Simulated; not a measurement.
# Effective band structure of DyAl3, part 2 of 3

Wanted: the spectral function A(k,E) of DyAl3 along the parent's path. Spin–orbit coupling is left out of the bands unless a step names it.

DFT, LDA+U, plane-wave PAW, default files, scalar-relativistic (the session's first sound run).

So far: Starting point; Unfolding onto the small cell.

In doubt: a part-filled 4f shell, where there is one, can sit in one of many states, so energies may not be the lowest and differences between runs may mislead.

## (2) Unfolding onto the small cell (continued)

Peaks of A(k,E) at the labelled points: for each region the eleven nearest the zero at most, each over 6 % of that point's highest, and the highest may be left out; weight and spread sum the levels within three half widths or 0.3 eV, so near peaks share levels. Peaks of the spectral function, the first 40 of 58 rows:

```csv
point,weight on,E (eV),A (1/eV),weight near the peak,rms spread of levels (eV)
Γ,total,-8.4,2.208,3.059,0.264
Γ,total,-7.36,1.16,0.488,0
Γ,total,-4.44,1.038,0.482,0
Γ,total,-1.14,0.257,0.154,0.106
Γ,total,1.48,1.118,0.771,0.19
Γ,total,2.04,1.953,1.496,0.207
Γ,total,2.88,0.467,0.393,0.256
X,total,-8.14,1.441,1.245,0.148
X,total,-7.36,1.192,0.557,0.083
X,total,-6.58,0.373,0.156,0.054
X,total,-4.44,1.102,0.506,0
X,total,-2.18,1.612,1.026,0.095
X,total,-2.08,1.622,1.026,0.095
X,total,-0.64,3.44,1.623,0.025
X,total,0.24,1.246,0.805,0.137
X,total,0.48,1.201,0.805,0.137
X,total,1.64,2.703,2.866,0.229
X,total,2.02,3.196,2.663,0.205
U,total,-8.12,1.462,1.324,0.186
U,total,-7.36,1.168,0.543,0.095
U,total,-4.44,1.11,0.659,0.098
U,total,-3.28,0.776,0.4,0.064
U,total,-0.88,4.293,2.784,0.125
U,total,0,1.401,0.865,0.12
U,total,0.18,1.378,0.865,0.12
U,total,1.28,1.286,1.096,0.23
U,total,1.8,1.514,1.276,0.206
U,total,3.04,0.754,0.597,0.257
U,total,3.4,0.604,0.937,0.363
K,total,-8.14,1.442,1.245,0.147
K,total,-7.36,1.335,0.612,0.033
K,total,-4.46,1.095,0.527,0.037
K,total,-2.7,2.633,1.48,0.081
K,total,-1.08,2.646,1.664,0.112
K,total,-1.02,2.646,1.664,0.112
K,total,-0.36,1.926,1.077,0.085
K,total,1.7,2.022,2.04,0.229
K,total,2.04,1.982,1.494,0.172
K,total,3.2,0.313,0.176,0.183
L,total,-8.36,1.804,1.251,0.144
```

The DOS has structure finer than the step of the table below, so its rows give means over 1 eV, whole bins alone (the curve runs from -24.9 to 4.62 eV). Peaks (eV: height): total -23.4: 20, -21.8: 21.4, -8.4: 20.2, -7.4: 20.0; Dy 4f -8.4: 19.8, -8.1: 12.6, -7.4: 19.2, 2.0: 11.6; Al 3p -21.8: 0.444, -0.9: 2.17, 1.9: 1.05, 2.3: 1.32; Dy 5d -0.9: 1.30, 0.0: 1.25, 3.4: 1.47, 3.9: 1.27; Al 3s -3.9: 0.547, 2.3: 0.562, 3.5: 0.531, 4.0: 0.558.

* holds the states left over by the projection beside any projected weight of its own. DOS against E, zero at the Fermi level; means over each step; 7 of 8 lines; values in states/eV/cell:

```
E (eV)  total    Dy 4f    Al 3p    Dy 5d    Al 3s    Dy 6s   Dy 6p*
   -24      0        0        0        0        0        0        0
   -23   3.00   6.7e-5   0.0602  0.00356  0.00972   9.0e-4        0
   -22   3.00   4.1e-5   0.0727  0.00420   0.0122  0.00113        0
   -21      0        0        0        0        0        0        0
   -20      0        0        0        0        0        0        0
   -19      0        0        0        0        0        0        0
   -18      0        0        0        0        0        0        0
   -17      0        0        0        0        0        0        0
   -16      0        0        0        0        0        0        0
   -15      0        0        0        0        0        0        0
   -14      0        0        0        0        0        0        0
   -13      0        0        0        0        0        0        0
   -12      0        0        0        0        0        0        0
   -11      0        0        0        0        0        0        0
   -10      0        0        0        0        0        0        0
    -9  0.414    0.373  0.00395   2.8e-4   0.0188   0.0162  0.00138
    -8   5.05     4.62    0.116   0.0194    0.178    0.101   0.0207
    -7   2.74     1.98    0.283   0.0851    0.297   0.0753   0.0192
    -6   1.09  0.00291    0.420    0.216    0.383   0.0481   0.0220
    -5   1.79    0.607    0.430    0.314    0.387   0.0281   0.0189
    -4   2.71     1.38    0.485    0.341    0.443   0.0477   0.0210
    -3   1.27   0.0140    0.548    0.328    0.312   0.0455   0.0170
    -2   1.74  0.00811    0.947    0.436    0.263   0.0601   0.0284
    -1   2.91   0.0123     1.66    0.943    0.204   0.0312   0.0536
     0   2.30   0.0201     1.06     1.04    0.121   0.0261   0.0424
     1   1.74    0.670    0.400    0.535   0.0840   0.0202   0.0296
     2   6.50     4.20    0.944    0.750    0.386   0.0960    0.122
     3   2.92   0.0698     1.05    0.983    0.469    0.136    0.215
     4   2.71  0.00895    0.901    0.949    0.498    0.122    0.226
```

Sums over each group's atoms; a table of it gives point samples, which can step over narrow peaks. DOS of the group against E, zero at the Fermi level; 7 of 8 lines; values in states/eV:

| E (eV) | Dy1: Dy 4f | Al2: Al 3p | Dy1: Dy 5d | Al4: Al 3p | Al2: Al 3s | Al4: Al 3s | Dy1: Dy 6s |
| --- | --- | --- | --- | --- | --- | --- | --- |
| -24 | 0 | 0 | 0 | 0 | 0 | 0 | 0 |
| -22 | 2.6e-5 | 0.0269 | 0.00262 | 0.0186 | 0.00395 | 0.00365 | 7.1e-4 |
| -20 | 0 | 0 | 0 | 0 | 0 | 0 | 0 |
| -18 | 0 | 0 | 0 | 0 | 0 | 0 | 0 |
| -16 | 0 | 0 | 0 | 0 | 0 | 0 | 0 |
| -14 | 0 | 0 | 0 | 0 | 0 | 0 | 0 |
| -12 | 0 | 0 | 0 | 0 | 0 | 0 | 0 |
| -10 | 0 | 0 | 0 | 0 | 0 | 0 | 0 |
| -8 | 5.58 | 0.0751 | 0.0173 | 0.0361 | 0.122 | 0.0508 | 0.0993 |
| -6 | 0.00212 | 0.290 | 0.189 | 0.0858 | 0.213 | 0.137 | 0.0429 |
| -4 | 0.132 | 0.285 | 0.341 | 0.242 | 0.376 | 0.106 | 0.0551 |
| -2 | 0.00819 | 0.551 | 0.415 | 0.339 | 0.154 | 0.0948 | 0.0590 |
| 0 | 0.0191 | 0.901 | 1.17 | 0.204 | 0.0545 | 0.0697 | 0.0293 |
| 2 | 7.34 | 0.550 | 0.761 | 0.420 | 0.375 | 0.0621 | 0.111 |
| 4 | 0.00913 | 0.533 | 1.12 | 0.425 | 0.406 | 0.136 | 0.150 |

Simulated valence spectra by photon energy, shown to 13 eV, since a deeper line would dwarf them at some energies; the 100 % can be that line's tail at the edge; this run's widths, added to any smearing of the DOS itself: Gaussian 0.35 eV, Lorentzian 0.05 eV plus 0.08 an eV of depth. Intensity against binding energy, zero at the Fermi level; values in % of the maximum within 13 eV:

```csv
binding energy (eV),21.2 eV,60 eV,900 eV,1486.7 eV,5950 eV
-1,1.37,0.657,0.438,0.505,1.51
0,51.1,8.38,2.32,3.68,16.2
1,88.8,17.4,4.07,6.50,29.1
2,40.9,10.3,3.09,4.43,18.5
3,32.6,9.74,4.34,5.52,18.3
4,37.1,27.6,22.2,23.4,37.0
5,31.4,21.4,16.7,17.8,29.6
6,21.8,12.6,8.49,9.42,20.4
7,18.6,38.5,36.1,36.6,43.5
8,24.8,87.2,86.8,86.9,88.4
9,8.00,28.6,28.5,28.6,30.3
10,1.94,6.11,5.94,6.06,8.42
11,0.935,2.75,2.58,2.71,5.49
12,-,1.67,1.49,1.65,4.94
```

Maxima picked by a test of local sharpness, so broad peaks and shoulders can be missing; peaks within 0.45 eV of a curve's cut are left out. Valence peaks, by row:

```
photon energy (eV)  binding energy (eV)  height (% of the maximum within 13 eV)  main shell  its share (%)
              21.2                  8.2                                   27.07       Dy 4f          87.95
              21.2                  7.4                                   22.63       Dy 4f           67.8
              21.2                 4.45                                   43.55       Dy 5d          59.47
              21.2                 0.75                                     100       Dy 5d          94.54
                60                23.15                                    19.8       Dy 5p          98.66
                60                21.95                                   20.82       Dy 5p          98.52
                60                 8.25                                     100       Dy 4f          98.45
                60                 4.45                                    64.1       Dy 4f          89.72
                60                 0.85                                   18.37       Al 3p          43.75
               900                21.95                                   8.819       Dy 5p           98.4
               900                 8.25                                     100       Dy 4f          99.58
               900                 4.45                                   59.73       Dy 4f           97.4
               900                  0.8                                   4.314       Dy 5d          54.14
              1487                23.15                                   20.03       Dy 5p          99.35
              1487                21.95                                   21.05       Dy 5p          99.27
              1487                 8.25                                     100       Dy 4f          99.23
              1487                 4.45                                   60.74       Dy 4f          95.44
              1487                  0.8                                    6.99       Dy 5d          67.01
              5950                23.15                                   276.3       Dy 5p          99.91
              5950                21.95                                   290.3       Dy 5p           99.9
              5950                 8.25                                     100       Dy 4f          93.42
              5950                  7.5                                   69.71       Dy 4f          87.06
              5950                 4.45                                   70.83       Dy 4f          77.04
              5950                 2.25                                   19.02       Dy 5d          47.69
              5950                  0.8                                   31.42       Dy 5d          76.28
```

Shapes are the site's partial DOS without matrix elements, which overweights lines from ligand s bands. Table of intensity by emission energy less the core level's binding energy, zero at the Fermi level; read off at these points; values in % of the unpolarised maximum:

| emission energy less the core level's binding energy (eV) | Al K-beta | Al K-beta, E along x | Al K-beta, E along y | Al K-beta, E along z | Al L2,3 |
| --- | --- | --- | --- | --- | --- |
| -24.0 | 1.23 | 1.25 | 1.25 | 1.21 | 0.755 |
| -23.0 | 1.79 | 1.81 | 1.81 | 1.75 | 1.12 |
| -22.0 | 1.97 | 2.00 | 2.00 | 1.93 | 1.31 |
| -21.0 | 1.29 | 1.31 | 1.31 | 1.26 | 0.792 |
| -20.0 | 0.652 | 0.659 | 0.659 | 0.637 | 0.411 |
| -19.0 | 0.428 | 0.431 | 0.431 | 0.420 | 0.313 |
| -18.0 | 0.348 | 0.351 | 0.351 | 0.343 | 0.297 |
| -17.0 | 0.327 | 0.329 | 0.329 | 0.322 | 0.316 |
| -16.0 | 0.337 | 0.339 | 0.339 | 0.333 | 0.360 |
| -15.0 | 0.372 | 0.374 | 0.374 | 0.367 | 0.431 |
| -14.0 | 0.433 | 0.435 | 0.435 | 0.427 | 0.540 |
| -13.0 | 0.529 | 0.532 | 0.532 | 0.521 | 0.710 |
| -12.0 | 0.683 | 0.688 | 0.688 | 0.672 | 0.995 |
| -11.0 | 0.948 | 0.957 | 0.957 | 0.930 | 1.54 |
| -10.0 | 1.49 | 1.51 | 1.51 | 1.45 | 2.86 |
| -9.0 | 3.09 | 3.14 | 3.14 | 2.98 | 9.31 |
| -8.0 | 8.75 | 8.90 | 8.90 | 8.44 | 36.5 |
| -7.0 | 17.2 | 17.7 | 17.7 | 16.2 | 61.4 |
| -6.0 | 24.7 | 25.3 | 25.3 | 23.5 | 78.5 |
| -5.0 | 27.6 | 26.5 | 26.5 | 29.7 | 81.1 |
| -4.0 | 32.0 | 31.6 | 31.6 | 32.7 | 98.4 |
| -3.0 | 38.6 | 38.4 | 38.4 | 39.1 | 71.4 |
| -2.0 | 60.0 | 59.2 | 59.2 | 61.5 | 59.7 |
| -1.0 | 98.1 | 102 | 102 | 89.9 | 50.4 |
| -0.9 | 99.7 | 104 | 104 | 91.6 | 48.7 |
| -0.8 | 99.0 | 102 | 102 | 92.5 | 46.2 |
| 0.0 | 45.2 | 41.8 | 41.8 | 48.8 | 17.4 |
| 1.0 | 5.76 | 5.60 | 5.60 | 5.89 | 1.20 |

Shapes are the site's partial DOS without matrix elements, which overweights lines from ligand s bands. Emission peaks, by row:

```csv
line,energy (eV),height (%)
Al K-beta,-0.9,100
"Al K-beta, E along x",-5.45,27.26
"Al K-beta, E along x",-0.9,104
"Al K-beta, E along y",-5.45,27.26
"Al K-beta, E along y",-0.9,104
"Al K-beta, E along z",-0.75,92.75
"Al L2,3",-5.5,88.02
"Al L2,3",-3.9,100
"Al L2,3",-2.35,68.94
"Al L2,3",-1.15,51.32
```

The broadened DOS, unweighted empty DOS by E, zero at the Fermi level; read off at these points:

| E (eV) | broadened DOS, unweighted empty DOS (states/eV/cell) |
| --- | --- |
| -0.93 | 2.1e-5 |
| -0.72 | 9.3e-4 |
| -0.42 | 0.0587 |
| -0.23 | 0.350 |
| -0.03 | 1.02 |
| 0.07 | 1.37 |
| 0.28 | 1.71 |
| 0.47 | 1.54 |
| 0.78 | 1.19 |
| 0.97 | 1.26 |
| 1.18 | 2.16 |
| 1.48 | 5.77 |
| 1.68 | 7.34 |
| 1.77 | 7.46 |
| 1.98 | 6.92 |
| 2.17 | 5.44 |
| 2.38 | 3.88 |
| 2.67 | 2.98 |
| 2.88 | 2.86 |
| 3.08 | 2.84 |
| 3.38 | 3.01 |
| 3.58 | 2.96 |
| 3.88 | 2.79 |
| 4.08 | 2.70 |

The spectra weight each projected shell by its atomic cross section (Dirac–Hartree–Slater) and angular factor, for unpolarised light with the analyser at 90° from the beam. Broadening, on top of any smearing of the DOS itself: a Gaussian of 0.35 eV and a Lorentzian of 0.05 eV plus 0.08 times the binding energy (full widths), Fermi edge at 20 K. Curves are cut 10 eV under the photon energy, above any shell that the free atom's threshold puts out of reach, or at the lower edge of the window: 11.2 eV at 21.2 eV, 24.9 eV at 60 eV, 24.9 eV at 900 eV, 24.9 eV at 1486.7 eV and 24.9 eV at 5950 eV. A star in tables and legends marks shells that hold the states left over by the projection (0.3 % of the filled ones), a stand-in for orbitals that the files don't project on. Dipole terms alone, which is rough above 3 keV; no background, satellites or final-state effects.

Share of each shell in the spectrum's area (%), by photon energy:

```csv
shell,21.2 eV,60 eV,900 eV,1486.7 eV,5950 eV
Dy 5p,0.0,22.9,13.1,25.8,77.9
Dy 5d,76.1,6.1,2.4,4.0,4.4
Dy 4f,15.5,60.2,82.1,67.2,13.8
Al 3s,5.0,4.2,1.7,2.3,3.1
Al 3p,3.1,6.5,0.6,0.5,0.2
```

States with weight above 0.08 nearest the zero at Γ of the zone, within the window kept, -8.8 to 3.6 eV (levels that the program groups as degenerate share a row):

```csv
E (eV),"weight, total",spin
1.48,0.41,down
1.79,0.21,down
1.93,0.15,up
2.00,0.26,down
2.08,0.25,down
2.09,0.19,up
2.30,0.26,down
2.49,0.17,down
2.87,0.10,up
3.08,0.12,down
```

States with weight above 0.08 nearest the zero at X of the zone, within the window kept, -8.8 to 3.6 eV (levels that the program groups as degenerate share a row):

```csv
E (eV),"weight, total",spin
-0.66,0.72,up
-0.62,0.72,down
-0.60,0.09,up
-0.58,0.10,down
0.23,0.41,up
0.50,0.39,down
1.38,0.27,down
1.61,0.74,up
1.78,0.25,down
1.78,0.26,down
```

States with weight above 0.08 nearest the zero at U of the zone, within the window kept, -8.8 to 3.6 eV (levels that the program groups as degenerate share a row):

```
E (eV)  weight, total  spin
 -1.10           0.70    up
 -0.91           0.70  down
 -0.88           0.68    up
 -0.75           0.70  down
 -0.02           0.43    up
  0.22           0.44  down
  1.14           0.24  down
  1.29           0.30    up
  1.53           0.27  down
  1.71           0.24  down
```

States with weight above 0.08 nearest the zero at K of the zone, within the window kept, -8.8 to 3.6 eV (levels that the program groups as degenerate share a row):

| E (eV) | weight, total | spin |
| --- | --- | --- |
| -1.56 | 0.09 | up |
| -1.35 | 0.09 | down |
| -1.14 | 0.78 | up |
| -0.96 | 0.79 | down |
| -0.41 | 0.54 | up |
| -0.23 | 0.54 | down |
| 1.48 | 0.25 | down |
| 1.56 | 0.30 | down |
| 1.67 | 0.24 | down |
| 1.77 | 0.41 | up |

At this lattice the functional leaves a pressure of -5.0 GPa, which narrows the bands against the functional's own equilibrium. At the Fermi level the DOS is 2.55 states/eV a cell, and on the broadened curves Dy 5d holds 47 % of the total there.

The run (SCF, states at listed k-points, bands and DOS, LDA+U, spin-polarised, DyAl3, 4 atoms, k-mesh 12×12×12, cutoff 420 eV, dense mesh 16×16×16) took 44 s on 4 threads of Intel Xeon Platinum 8488C (Sapphire Rapids), shared host.

(Part 2 of 3 ends here.)

[Logs are printed without paths, hosts, clocks, repeated set-up lines and the standing remarks that a program may print on its own settings, such as how far it seeks lower states.]

[Hosts, paths, dates, database ids (printed as entryN), source tags and the programs' standing remarks are cut or masked in the printed files.]

[Maps of the electrostatic potential energy from the program leave out the sawtooth potential of an applied field or a dipole correction, so their vacuum need not be flat; work functions include it.]
